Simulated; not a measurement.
# From LDA to G0W0: CaZrS3 (Pnma), part 2 of 2

Wanted: the gap of CaZrS3 (Pnma) with a many-body correction, and the time that it takes.

LDA, then G0W0 on it, plane waves, PAW. Known limits of the many-body steps: finite bands, screening cutoff and k mesh; no spin-orbit coupling in G0W0; screening cutoff under 40 eV in some runs.

So far. Step 2 (Bands along the symmetry lines): Over mesh and path the gap is 1.126 eV, direct, at k = Γ. Step 3 (G0W0 on the 2×2×2 mesh): Over all 8 irreducible mesh points the G0W0 gap is 2.002 eV, direct, at k = Γ. The LDA gap of this run on the mesh is 1.092 eV. The two states that bound the G0W0 gap lie that far apart at the start, so the correction of the gap is 2.002 − 1.092 = +0.910 eV. The start of this run differs from the step before in mesh (4×4×4 and 2×2×2).

In doubt: masses and optical values from hybrid runs of this build are listed as unsure (in some of the runs), which bears on the screening that GW takes from such a start.

### Step 4. Spin-orbit coupling

This run has two-component orbitals with spin-orbit coupling.

This step: DFT, LDA with spin-orbit coupling, plane waves, PAW.

Contents of input.yaml:

```yaml
crystal:
  lattice:
    - [7.082334, 0.0, 0.0]
    - [0.0, 9.662054, 0.0]
    - [0.0, 0.0, 6.5877]
  atoms:
    - { symbol: Ca, position: [0.09278, 0.25, 0.033387] }
    - { symbol: Ca, position: [0.40722, 0.75, 0.533387] }
    - { symbol: Ca, position: [0.59278, 0.25, 0.466613] }
    - { symbol: Ca, position: [0.90722, 0.75, 0.966613] }
    - { symbol: Zr, position: [0.0, 0.0, 0.5] }
    - { symbol: Zr, position: [0.5, 0.0, 0.0] }
    - { symbol: Zr, position: [0.5, 0.5, 0.0] }
    - { symbol: Zr, position: [0.0, 0.5, 0.5] }
    - { symbol: S, position: [0.190566, 0.56411, 0.816615] }
    - { symbol: S, position: [0.309434, 0.43589, 0.316615] }
    - { symbol: S, position: [0.690566, 0.93589, 0.683385] }
    - { symbol: S, position: [0.809434, 0.06411, 0.183385] }
    - { symbol: S, position: [0.809434, 0.43589, 0.183385] }
    - { symbol: S, position: [0.690566, 0.56411, 0.683385] }
    - { symbol: S, position: [0.309434, 0.06411, 0.316615] }
    - { symbol: S, position: [0.190566, 0.93589, 0.816615] }
    - { symbol: S, position: [0.965508, 0.25, 0.625417] }
    - { symbol: S, position: [0.534492, 0.75, 0.125417] }
    - { symbol: S, position: [0.465508, 0.25, 0.874583] }
    - { symbol: S, position: [0.034492, 0.75, 0.374583] }
kpoints:
  mp_grid: { grid: [4, 4, 4] }
  band_path:
    path:
      - [0.0, 0.0, 0.0]
      - [0.5, 0.0, 0.0]
      - [0.5, 0.5, 0.0]
      - [0.0, 0.5, 0.0]
      - [0.0, 0.0, 0.5]
      - [0.5, 0.0, 0.5]
      - [0.5, 0.5, 0.5]
      - [0.0, 0.5, 0.5]
    npoints: 1
hamiltonian:
  xc: lda
scf:
  occupations: { method: fermi_dirac, width: 0.02 }
  n_extra_bands: 20
magnetization:
  noncollinear: true
  spin_orbit: true
output:
  eigenvalues: true
```

Command:

```bash
dft run input.yaml --threads 24 --pin off --max-ram 82944MiB --backend cuda --events-out ev --progress --plain --runs-dir out --devices 1 --max-vram 78GiB
```

Numbers of over 12 decimals in the logs are rounded to 6 here.

The program printed:

```text
[...]
GPUs: using 1 of 1 available (devices: 1).
[...]
non-collinear run that drives no moment, with spin-orbit: no starting moment large enough to seed its density (crystal.atoms[].spin), no starting occupations that ask for one, no magnetisation constraint and no magnetic field, so the semilocal B_xc is pinned to zero
concurrent solve slots: 14 of 24 are kept, ahead of what memory takes: no pass of the eigensolver takes more rounds on 14
[...]
Crystal: 20 atoms, lattice volume = 450.796 Å³
Basis set: ecut = 420 eV, 8793 PW (Γ)
Bands: 180, of which v1, the nominal top of the filled ones, is band 160 counted from 1 (159 counted from 0)
Symmetry: 8 space group operations + 8 with time reversal
[...]
k-points: 27 of 64
Projection manifold: j_resolved (fully-relativistic pseudo-atomic orbitals)
[...]
SCF iter   1: F=—  HF=-33877.457630 eV  |F-HF|=—  |Δ(HF+E_count)|=         —  Δρ=3.53e-2  dr2=8.07e0  dr2_m=0.00e0 (ungated)  ethr=3.10e-3  |M|=0.00e0 ∫|m|=0.00e0 μB  |m|>n=0.0e0 m-floor=0.0e0 τ_xc=0.0e0  β_m=0.30  ⟨swp⟩=8.4  Hψ=13421  notcnv=0  defer=2
[...]
spin=Noncollinear: Resta preconditioning applied to the charge; magnetization (m_x, m_y, m_z) channels mix plain (no charge-response kernel on spin).
SCF iter   2: F=—  HF=-33875.887450 eV  |F-HF|=—  |Δ(HF+E_count)|=    1.57e0  Δρ=2.41e-2  dr2=3.85e0  dr2_m=0.00e0 (ungated)  ethr=3.10e-3  |M|=0.00e0 ∫|m|=0.00e0 μB  |m|>n=0.0e0 m-floor=0.0e0 τ_xc=0.0e0  β_m=0.60  ⟨swp⟩=2.2  Hψ=3030  notcnv=0  defer=320
SCF iter   3: F=—  HF=-33874.538567 eV  |F-HF|=—  |Δ(HF+E_count)|=    1.35e0  Δρ=5.11e-3  dr2=1.84e-1  dr2_m=0.00e0 (ungated)  ethr=2.40e-3  |M|=0.00e0 ∫|m|=0.00e0 μB  |m|>n=0.0e0 m-floor=0.0e0 τ_xc=0.0e0  β_m=0.73  ⟨swp⟩=2.9  Hψ=4509  notcnv=0  defer=326
[...]
SCF 1 converged in 9 iterations: F = -33874.490292 eV  dr2 = 4.08e-8
[...]
SCF converged after 9 iterations
[...]
```

Elapsed: 4.5 s, on 1 × NVIDIA GB200 (shared by 2 runs) with 24 threads of Arm Neoverse V2, shared host; peak memory 1.8 GiB; 31 s of CPU time.

This step gave:

| Property | Result |
| --- | --- |
| gap | 1.108 eV |
| valence top at | Γ |
| conduction bottom at | Γ |
| least direct gap | 1.108 eV |

Over mesh and listed points the gap is 1.108 eV, direct, at k = Γ. LDA+SOC against LDA: 1.108 − 1.126 = −0.018 eV, with the same mesh, set of files (read in its fully relativistic form for the spin-orbit run) and cutoff, and both edges at the same k points. The spin-orbit run sees mesh and listed points alone, so its gap is an upper bound: the coupling can move an edge off these points, and the change over the zone, its sign included where it is small, is not known.

### Step 5. The runs together

Each gap is the least one over the points named; times are wall times on shared hosts, not benchmarks. A G0W0 time includes the run's own self-consistent start. Runs with listed points see these and the mesh alone, so an edge that moves elsewhere is missed. Rows marked * are further runs, not shown as steps, whose inputs differ from the G0W0 step on the same start in the columns given; solver thresholds can differ too.

| level | mesh | files, cutoff | bands summed, screening | points | gap (eV) | valence top | conduction bottom | least direct gap (eV) | time |
| --- | --- | --- | --- | --- | --- | --- | --- | --- | --- |
| LDA | 4×4×4 | soft_2 PAW, 420 eV | - | mesh and path | 1.126 | Γ | Γ | 1.126 | 3 s |
| LDA+SOC | 4×4×4 | soft_2 PAW, 420 eV | - | mesh and listed points | 1.108 | Γ | Γ | 1.108 | 4.5 s |
| G0W0@LDA* | 2×2×2 | soft_2 PAW, 420 eV | 223, 27 eV | all 8 irreducible mesh points | 2.073 | Γ | Γ | 2.073 | 4.3 s |
| G0W0@LDA* | 2×2×2 | soft_2 PAW, 420 eV | 486, 54 eV | all 8 irreducible mesh points | 1.955 | Γ | Γ | 1.955 | 6.3 s |
| G0W0@LDA | 2×2×2 | soft_2 PAW, 420 eV | 953, 90 eV | all 8 irreducible mesh points | 2.002 | Γ | Γ | 2.002 | 16 s |
| G0W0@LDA* | 2×2×2 | soft_2 PAW, 420 eV | 486, 54 eV, plasmon pole | all 8 irreducible mesh points | 1.994 | Γ | Γ | 1.994 | 9.3 s |

### Step 6. Summary of results

- LDA gap over mesh and path: 1.126 eV, direct, at k = Γ
- G0W0@LDA gap over all 8 irreducible mesh points: 2.002 eV, direct, at k = Γ
- LDA+SOC gap over mesh and listed points: 1.108 eV
- GW settings: 2×2×2 mesh, 873 empty bands, screening to 90 eV
- known limits: finite bands, screening cutoff and k mesh; no spin-orbit coupling in G0W0; screening cutoff under 40 eV in some runs

In words: Over all 8 irreducible mesh points the G0W0 gap is 2.002 eV, direct, at k = Γ. The LDA gap of this run on the mesh is 1.092 eV. The two states that bound the G0W0 gap lie that far apart at the start, so the correction of the gap is 2.002 − 1.092 = +0.910 eV. The valence state moves by 6.545 − 6.743 = −0.198 eV and the conduction state by 8.547 − 7.835 = +0.712 eV, on the run's own scale; with 223 bands the edge states move by +0.479 and +1.459 eV, so the split between the edges depends on the bands and cutoff. Both edges that LDA shows over mesh and path lie at k points where levels were corrected. Levels at other points were not corrected, so a lower G0W0 gap elsewhere in the zone is not ruled out. From 223 bands and 27 eV to 953 bands and 90 eV the gap moves by 2.002 − 2.073 = −0.071 eV (rung by rung 2.073, 1.955, 2.002 eV); bands and screening cutoff rise together, so their parts are not told apart. The gap turns back along the series (2.073, 1.955, 2.002 eV), so no line is drawn and the limit is not known. With the plasmon pole model in place of the contour deformation model and all else as in the G0W0@LDA row with 486 bands, the gap differs by 1.994 − 1.955 = +0.039 eV. G0W0 on other starts in this series, not shown as steps and not all at these settings: 2.272 eV on HSE06 (2×2×2, soft_2 PAW, 486 bands, 54 eV) and 2.481 eV on PBE0 (2×2×2, soft_2 PAW, 486 bands, 54 eV). LDA+SOC against LDA: 1.108 − 1.126 = −0.018 eV, with the same mesh, set of files (read in its fully relativistic form for the spin-orbit run) and cutoff, and both edges at the same k points. The spin-orbit run sees mesh and listed points alone, so its gap is an upper bound: the coupling can move an edge off these points, and the change over the zone, its sign included where it is small, is not known. What spin-orbit coupling does to the G0W0 levels was not computed, so no sum with the G0W0 gap is formed. For the G0W0 step: the program's warnings for this run: eigensolver not converged. The G0W0 runs are scalar-relativistic. No pair of G0W0 runs that differ in the mesh alone is shown (2×2×2 is a supercell whose nearest images lie 13 Å apart), so the error from the mesh is not known here. G0W0@LDA runs of this series with other atomic data on the same mesh, not shown as steps, give 1.954 eV (hard PAW, 520 eV, 486 bands, screening to 54 eV; the table's row with the same empty bands and screening cutoff has 1.955 eV); where bands and cutoffs differ too, the part of the files is not isolated. A screening cutoff under 40 eV is crude: G0W0@LDA with 223 bands at 27 eV.

[Paths, hosts, dates, memory and timing lines, banners, echoed tables and standing remarks are left out of the program output.]

[Logs are printed without paths, hosts, clocks, repeated set-up lines and the standing remarks that a program may print on its own settings, such as how far it seeks lower states.]

[Runs of the session that timed out or met a known fault of the program may be left out.]

[Cells called generated may have been cut or substituted from an entry of the Crystallography Open Database or the Materials Project.]

[Hosts, paths, dates, database ids (printed as entryN), source tags and the programs' standing remarks are cut or masked in the printed files.]

[Where an RPA ε∞ is given, it is that of the G0W0 mesh and is not shown converged in it. Names of k-points follow the symmetry that the program found, which can be lower than the space group named. Band edges on a path are those of the sampled points; other points can move an edge, and change direct to indirect where valleys lie close.]

[Hybrid gaps are those of their k-mesh and are not shown converged in it.]
